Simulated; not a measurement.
# Reading EPR parameters

A crystal has the composition K2MF4, where M is a 3d element. A calculation (PBE+U, spin-orbit coupling in second variation) gives:

| Property | Result |
| --- | --- |
| S | 5/2 |
| g | 2.0023 (mean; the three values lie within 0.0002) |
| D, with anisotropic exchange | +339 MHz |
| moment in its sphere | 4.19 μB |

Q: Name the magnetic ion and its oxidation state.

The crystal is K2MnF4, space group I4/mmm. The spin sits on Mn, with 6 F at 2.08 to 2.11 Å round it. With the usual charges of the other elements M must be +2. The high-spin ion of that charge with S = 5/2 in this row is Mn²⁺ high-spin d⁵. Low-spin ions are left aside. The shift from the free-electron value is small, as for a half-filled shell without orbital momentum.

Run time: 64 s on 2 threads of Intel Xeon Platinum 8375C at 2.90GHz (Ice Lake), shared host (SCF, magnetic anisotropy and fields at the nuclei, PBE+U, spin-polarised, K2MnF4, 7 atoms, k-mesh 6×6×6, cutoff 420 eV).

[Hosts, paths, dates, database ids (printed as entryN), source tags and the programs' standing remarks are cut or masked in the printed files.]
